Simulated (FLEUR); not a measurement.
## Collinear magnetic orders of LaMnO3 with FLEUR

Does LaMnO3 prefer parallel or opposed moments?

Method: PBE with U = 4 eV on Mn d; all-electron FLAPW, Dirac cores, scalar-relativistic bands, in FLEUR MaX-R8.1.

**1. The starting structure**

Symmetry: R-3c, No. 167, trigonal system. The conventional cell has a = 5.501 Å, b = 5.501 Å, c = 13.276 Å, α = 90.00°, β = 90.00°, γ = 120.00°. Nearest to La lie 12 O at 2.44 to 3.06 Å. Nearest to Mn lie 6 O at 1.96 Å. Nearest to O lie 2 Mn at 1.96 Å and 4 La at 2.44 to 3.06 Å. Farther neighbours and most contacts between anions are not listed.

Structure file:

```
La Mn O
1.0
     2.75040    1.58794    4.42533
    -2.75040    1.58794    4.42533
     0.00000   -3.17589    4.42533
La Mn O
2 2 6
Direct
  0.75000 0.75000 0.75000
  0.25000 0.25000 0.25000
  0.00000 0.00000 0.00000
  0.50000 0.50000 0.50000
  0.80670 0.69330 0.25000
  0.25000 0.80670 0.69330
  0.69330 0.25000 0.80670
  0.19330 0.30670 0.75000
  0.75000 0.19330 0.30670
  0.30670 0.75000 0.19330
```

**2. Start 1: ferro ++**

The parallel start comes first: it shows whether parallel moments hold. The U counters the self-interaction that shrinks the moments of a localised shell.

inpgen writes inp.xml from crystal.txt; cutoffs, mixing, functional, smearing and local orbitals are then set in the file. The k list default-1 (kpts.xml, not shown) is a Γ-centred 8×8×8 mesh; where the ranks do not divide the number of points, some are split in two of half the weight.

File inp.xml:

```
<?xml version="1.0" encoding="UTF-8" standalone="no"?>
<fleurInput fleurInputVersion="0.39">
   <comment>
      LaMnO3
   </comment>
   <calculationSetup>
      <cutoffs Kmax="4.4" Gmax="13.2" GmaxXC="13.2" numbands="0"/>
      <scfLoop itmax="120" minDistance="0.0001" maxIterBroyd="15" imix="Anderson" alpha="0.05" precondParam="0.0" spinf="2.0" sdNocoIR="T"/>
      <coreElectrons ctail="T" frcor="F" kcrel="0" coretail_lmax="0"/>
      <xcFunctional name="pbe" relativisticCorrections="F"/>
      <magnetism jspins="2"/>
      <soc l_soc="F" theta="0.0" phi="0.0" spav="F"/>
      <expertModes spex="0" secvar="F"/>
      <geometryOptimization l_f="F" forcealpha="1.0" forcemix="BFGS" epsdisp="0.00001" epsforce="0.00001"/>
      <ldaU l_linMix="F" mixParam="0.05" spinf="1.0"/>
   </calculationSetup>
   <cell>
      <bzIntegration valenceElectrons="88.0" mode="hist" fermiSmearingEnergy="0.00183747">
         <kPointListSelection listName="default-1"/>
         <xi:include xmlns:xi="http://www.w3.org/2001/XInclude" href="kpts.xml"> </xi:include>
      </bzIntegration>
      <xi:include xmlns:xi="http://www.w3.org/2001/XInclude" href="sym.xml"> </xi:include>
      <bulkLattice scale="1.0">
         <bravaisMatrix>
            <row-1>    5.1975027331376342     3.0007796020895179     8.3626680100002098</row-1>
            <row-2>   -5.1975027331376342     3.0007796020895179     8.3626680100002098</row-2>
            <row-3>    0.0000000000000000    -6.0015592041790358     8.3626680100002098</row-3>
         </bravaisMatrix>
      </bulkLattice>
   </cell>
   <atomSpecies>
      <species name="Lanthanum (La)" element="La" atomicNumber="57">
         <mtSphere radius="2.8" gridPoints="925" logIncrement="0.014"/>
         <atomicCutoffs lmax="10" lnonsphr="8"/>
         <electronConfig flipSpins="F">
            <coreConfig>(1s1/2) (2s1/2) (2p1/2) (2p3/2) (3s1/2) (3p1/2) (3p3/2) (4s1/2) (3d3/2) (3d5/2) (4p1/2) (4p3/2) (4d3/2) (4d5/2)</coreConfig>
            <valenceConfig>(5s1/2) (5p1/2) (5p3/2) (6s1/2) (5d3/2) (5d5/2)</valenceConfig>
            <stateOccupation state="(5d3/2)" spinUp="0.200000" spinDown="0.200000"/>
            <stateOccupation state="(5d5/2)" spinUp="0.300000" spinDown="0.300000"/>
         </electronConfig>
         <energyParameters s="6" p="6" d="5" f="4"/>
         <lo type="SCLO" l="0" n="5" eDeriv="0"/>
         <lo type="SCLO" l="1" n="5" eDeriv="0"/>
      </species>
      <species name="Manganese 4.501" element="Mn" atomicNumber="25">
         <mtSphere radius="2.31" gridPoints="763" logIncrement="0.016"/>
         <atomicCutoffs lmax="8" lnonsphr="6"/>
         <electronConfig flipSpins="F">
            <coreConfig>(1s1/2) (2s1/2) (2p1/2) (2p3/2)</coreConfig>
            <valenceConfig>(3s1/2) (3p1/2) (3p3/2) (4s1/2) (3d3/2) (3d5/2)</valenceConfig>
            <stateOccupation state="(3d3/2)" spinUp="1.7505" spinDown="0.2495"/>
            <stateOccupation state="(3d5/2)" spinUp="3.0" spinDown="0.0"/>
         </electronConfig>
         <energyParameters s="4" p="4" d="3" f="4"/>
         <ldaU l="2" U="4.0" J="0.0" l_amf="F"/>
         <lo type="SCLO" l="0" n="3" eDeriv="0"/>
         <lo type="SCLO" l="1" n="3" eDeriv="0"/>
      </species>
      <species name="Oxygen (O)" element="O" atomicNumber="8">
         <mtSphere radius="1.3" gridPoints="431" logIncrement="0.024"/>
         <atomicCutoffs lmax="6" lnonsphr="4"/>
         <electronConfig flipSpins="F">
            <coreConfig>(1s1/2)</coreConfig>
            <valenceConfig>(2s1/2) (2p1/2) (2p3/2)</valenceConfig>
            <stateOccupation state="(2p1/2)" spinUp="0.666667" spinDown="0.666667"/>
            <stateOccupation state="(2p3/2)" spinUp="1.333333" spinDown="1.333333"/>
         </electronConfig>
         <energyParameters s="2" p="2" d="3" f="4"/>
      </species>
   </atomSpecies>
   <atomGroups>
      <atomGroup species="Lanthanum (La)">
         <relPos label="                   1">-1.000/4.000 -1.000/4.000 -1.000/4.000</relPos>
         <relPos label="                   2">1.000/4.000 1.000/4.000 1.000/4.000</relPos>
         <force calculate="T" relaxXYZ="TTT"/>
      </atomGroup>
      <atomGroup species="Manganese 4.501">
         <relPos label="                   3">.0000000000 .0000000000 .0000000000</relPos>
         <relPos label="                   4">1.000/2.000 1.000/2.000 1.000/2.000</relPos>
         <force calculate="T" relaxXYZ="TTT"/>
      </atomGroup>
      <atomGroup species="Oxygen (O)">
         <relPos label="                   5">-.1933000000 -.3067000000 1.000/4.000</relPos>
         <relPos label="                   6">1.000/4.000 -.1933000000 -.3067000000</relPos>
         <relPos label="                   7">-.3067000000 1.000/4.000 -.1933000000</relPos>
         <relPos label="                   8">.1933000000 .3067000000 -1.000/4.000</relPos>
         <relPos label="                   9">-1.000/4.000 .1933000000 .3067000000</relPos>
         <relPos label="                  10">.3067000000 -1.000/4.000 .1933000000</relPos>
         <force calculate="T" relaxXYZ="TTT"/>
      </atomGroup>
   </atomGroups>
   <output dos="F" band="F" slice="F">
      <bandDOS minEnergy="-.5*Htr" maxEnergy="0.5*Htr" sigma="0.015" storeEVData="T"/>
      <plotting iplot="0" polar="F">
         <plot TwoD="T" vec1="  1.0  0.0  0.0" vec2="  0.0  1.0  0.0" vec3="  0.0  0.0  1.0" zero="  0.0  0.0  0.0" file="plot"/>
      </plotting>
      <moessbauerParams electricFieldGradient="F" isomerShift="F" coreHyperfine="F" valenceHyperfine="F"/>
   </output>
</fleurInput>
```

File crystal.txt:

```
LaMnO3
&input film=F cartesian=F /
2.75040000002  1.58794418039  4.42533333330
-2.75040000002  1.58794418039  4.42533333330
0.00000000000  -3.17588836078  4.42533333330
1.8897261246
1.0 1.0 1.0

10
57 0.75000000000  0.75000000000  0.75000000000
57 0.25000000000  0.25000000000  0.25000000000
25 0.00000000000  0.00000000000  0.00000000000 : 4.501
25 0.50000000000  0.50000000000  0.50000000000 : 4.501
8 0.80670000000  0.69330000000  0.25000000000
8 0.25000000000  0.80670000000  0.69330000000
8 0.69330000000  0.25000000000  0.80670000000
8 0.19330000000  0.30670000000  0.75000000000
8 0.75000000000  0.19330000000  0.30670000000
8 0.30670000000  0.75000000000  0.19330000000

&kpt div1=8 div2=8 div3=8 gamma=T /
```

Launch:

```sh
OMP_NUM_THREADS=1 inpgen -f crystal.txt > inpgen.log  # inp.xml is then edited as shown
OMP_NUM_THREADS=1 mpirun -n 8 fleur_MPI > fleur.log
```

The log of the run:

```text
Welcome to FLEUR        (www.flapw.de)
      MaX-Release 8.1          (www.max-centre.eu)

 ========== k-point set info ==========
 Selected k-point list: default-1
 k-point list type: mesh
 0 x 0 x 0
 Number of k points: 72

 ------------Calculation Setup---------------------------
 Number of MPI-tasks      :            8
 Number of PE/node        :            8
 Number of OMP-threads    :            1
 k-points in parallel     :            8
 pe's per k-point         :            1
 No of k-point loops      :            9
 Eigenvalue solver        :       lapack
 Number of basis functions:         1203
 Approximate size of matrices (H+S) per k-point:         0.022 GB
 --------------------------------------------------------
 no density matrix found ... skipping LDA+U
 Reset of history
 Iteration:     1   Distance:      25.43525455 me/bohr^3
 Iteration:     2   Distance:      21.46878593 me/bohr^3
 Iteration:     3   Distance:      18.07472135 me/bohr^3
 Iteration:     4   Distance:       8.63000809 me/bohr^3
 Iteration:     5   Distance:       8.92876517 me/bohr^3
 Iteration:     6   Distance:       3.43870439 me/bohr^3
 Iteration:     7   Distance:       0.96908942 me/bohr^3
 Iteration:     8   Distance:       0.89005316 me/bohr^3
 Iteration:     9   Distance:       0.40473406 me/bohr^3
 Iteration:    10   Distance:       0.27933706 me/bohr^3
 Iteration:    11   Distance:       0.04300237 me/bohr^3
 Iteration:    12   Distance:       0.03676197 me/bohr^3
 Iteration:    13   Distance:       0.00836763 me/bohr^3
 Iteration:    14   Distance:       0.00663641 me/bohr^3
 Iteration:    15   Distance:       0.00223024 me/bohr^3
 Iteration:    16   Distance:       0.00053209 me/bohr^3
 Iteration:    17   Distance:       0.00050612 me/bohr^3
 Iteration:    18   Distance:       0.00028479 me/bohr^3
 Iteration:    19   Distance:       0.00009823 me/bohr^3

 ********************************************************************
 Run finished successfully
 Stop message:
   all done
 ********************************************************************

--- out.xml (last complete iteration) ---
<iteration numberForCurrentRun="   19" overallNumber="   19">
         [... left out ...]
         <bandgap value="0.0000000000" units="eV"/>
         <sumValenceSingleParticleEnergies value="-7.6942513465" units="Htr"/>
         <FermiEnergy value="0.6004003730" units="Htr"/>
         <valenceDensity>
            <mtCharges spin="1">
               <mtCharge atomType="1" total="4.3230328" s="1.0199321" p="2.8623737" d="0.3009203" f="0.1219986"/>
               <mtCharge atomType="2" total="8.8620157" s="1.1652138" p="3.2311210" d="4.3788337" f="0.0634874"/>
               <mtCharge atomType="3" total="2.0562114" s="0.6471808" p="1.4062116" d="0.0024762" f="0.0002862"/>
            </mtCharges>
            <mtCharges spin="2">
               <mtCharge atomType="1" total="4.2970435" s="1.0190879" p="2.8616185" d="0.2865360" f="0.1131572"/>
               <mtCharge atomType="2" total="4.9814090" s="1.1400275" p="3.2072127" d="0.5463182" f="0.0627040"/>
               <mtCharge atomType="3" total="2.0628659" s="0.6400622" p="1.4217802" d="0.0008709" f="0.0001283"/>
            </mtCharges>
            <spinDependentCharge spin="1" total="48.0000000" interstitial="9.2926346" mtSpheres="38.7073654"/>
            <spinDependentCharge spin="2" total="40.0000000" interstitial="9.0658993" mtSpheres="30.9341007"/>
            <totalCharge value="88.0000000000"/>
         </valenceDensity>
         [... left out ...]
         <allElectronCharges>
            <spinDependentCharge spin="1" total="110.0000000" interstitial="9.2928679" mtSpheres="100.7071321"/>
            <spinDependentCharge spin="2" total="102.0000000" interstitial="9.0661325" mtSpheres="92.9338675"/>
            <totalCharge value="211.9999999652"/>
         </allElectronCharges>
         <magneticMomentsInMTSpheres units="muBohr">
            <globalMagMoment atomType="1" vec="0.00000   0.00000   0.02599"/>
            <localMagMoment atomType="1" vec="0.00000   0.00000   0.02599"/>
            <globalMagMoment atomType="2" vec="0.00000   0.00000   3.88061"/>
            <localMagMoment atomType="2" vec="0.00000   0.00000   3.88061"/>
            <globalMagMoment atomType="3" vec="0.00000   0.00000  -0.00665"/>
            <localMagMoment atomType="3" vec="0.00000   0.00000  -0.00665"/>
         </magneticMomentsInMTSpheres>
         <moessbauerParams unitsHFF="kG" unitsIS="e/bohr^3" unitsEFG="Htr/bohr^2">
         </moessbauerParams>
         <totalEnergy value="   -19764.4216763544" units="Htr">
            <sumOfEigenvalues value="   -11991.3014648098">
               <coreElectrons value="-11983.6072134633"/>
               <valenceElectrons value="-7.6942513465"/>
            </sumOfEigenvalues>
            <densityCoulombPotentialIntegral value="-32241.2361573930"/>
            <densityEffectivePotentialIntegral value="-32976.7833879767"/>
            <chargeDenXCDenIntegral value="-564.6410910020"/>
            <FockExchangeEnergyValence value="0.0000000000"/>
            <FockExchangeEnergyCore value="0.0000000000"/>
            <atomTypeDependentContributions atomType="1">
               <electronNucleiInteractionDifferentMTs value="20644.7157382424"/>
               <MadelungTerm value="-78.0570588218"/>
            </atomTypeDependentContributions>
            <atomTypeDependentContributions atomType="2">
               <electronNucleiInteractionDifferentMTs value="2762.2301113936"/>
               <MadelungTerm value="-25.4994789185"/>
            </atomTypeDependentContributions>
            <atomTypeDependentContributions atomType="3">
               <electronNucleiInteractionDifferentMTs value="511.2212434388"/>
               <MadelungTerm value="-43.5028932090"/>
            </atomTypeDependentContributions>
            <dftUCorrection value="-0.5820942012"/>
            <tkbTimesEntropy value="0.0002889130"/>
            <freeEnergy value="-19764.4219652674"/>
            <extrapolationTo0K value="-19764.4218208109"/>
         </totalEnergy>
         <ldaUDensityMatrix>
            <densityMatrixFor spin="1" atomType="2" uIndex="1" l="2" U="4.00000000" J="0.00000000">
               (+0.88532,+0.00000) (+0.00000,+0.00000) (+0.00000,+0.00000) (+0.05991,-0.06956) (+0.00000,+0.00000)
               (+0.00000,+0.00000) (+0.82845,+0.00000) (+0.00000,+0.00000) (+0.00000,+0.00000) (-0.05991,+0.06956)
               (+0.00000,+0.00000) (+0.00000,+0.00000) (+0.95129,+0.00000) (+0.00000,+0.00000) (+0.00000,+0.00000)
               (+0.05991,+0.06956) (+0.00000,+0.00000) (+0.00000,+0.00000) (+0.82845,+0.00000) (+0.00000,+0.00000)
               (+0.00000,+0.00000) (-0.05991,-0.06956) (+0.00000,+0.00000) (+0.00000,+0.00000) (+0.88532,+0.00000)
            </densityMatrixFor>
            <densityMatrixFor spin="2" atomType="2" uIndex="1" l="2" U="4.00000000" J="0.00000000">
               (+0.10224,+0.00000) (+0.00000,+0.00000) (+0.00000,+0.00000) (-0.03201,+0.05487) (+0.00000,+0.00000)
               (+0.00000,+0.00000) (+0.14278,+0.00000) (+0.00000,+0.00000) (+0.00000,+0.00000) (+0.03201,-0.05487)
               (+0.00000,+0.00000) (+0.00000,+0.00000) (+0.05627,+0.00000) (+0.00000,+0.00000) (+0.00000,+0.00000)
               (-0.03201,-0.05487) (+0.00000,+0.00000) (+0.00000,+0.00000) (+0.14278,+0.00000) (+0.00000,+0.00000)
               (+0.00000,+0.00000) (+0.03201,+0.05487) (+0.00000,+0.00000) (+0.00000,+0.00000) (+0.10224,+0.00000)
            </densityMatrixFor>
         </ldaUDensityMatrix>
         <ldaUDensityMatrixConvergence>
            <distance spin="1" distance="0.000001"/>
            <distance spin="2" distance="0.000003"/>
         </ldaUDensityMatrixConvergence>
         <densityConvergence units="me/bohr^3">
            <chargeDensity spin="1" distance="0.0000597872"/>
            <chargeDensity spin="2" distance="0.0000717043"/>
            <overallChargeDensity distance="0.0000882179"/>
            <spinDensity distance="0.0000982326"/>
         </densityConvergence>
      </iteration>
```

Wall time 3.8 min (8 MPI ranks of AMD EPYC 7R43, shared host); peak memory 1.2 GiB; 29 min of CPU time.

Spin moment in the muffin-tin sphere by atom:

```tsv
atom	spin moment in the muffin-tin sphere (μB)
La1	0.03
La2	0.03
Mn3	3.88
Mn4	3.88
O5	-0.01
O6	-0.01
O7	-0.01
O8	-0.01
O9	-0.01
O10	-0.01
```

Numbers from this step:

```yaml
free_energy: -537817.3200 eV
program_s_band_gap_on_this_mesh_in_a_metal_only_a_level_spacing: 0 eV
magnetization: 8 μB
final_state: ferromagnetic
```

After 19 cycles the largest moment stands at 3.88 μB.

(Part 1 of 3 ends here.)

[Logs and program files are shortened in this print: banners, set-up blocks, solver, clock and traceback lines can be left out without a mark of their own.]

[Logs are printed without paths, hosts, clocks, repeated set-up lines and the standing remarks that a program may print on its own settings, such as how far it seeks lower states.]

[Hosts, paths, dates, database ids (printed as entryN), source tags and the programs' standing remarks are cut or masked in the printed files.]

[Where a cell is said to come from a database of computed structures, the database is the Materials Project.]
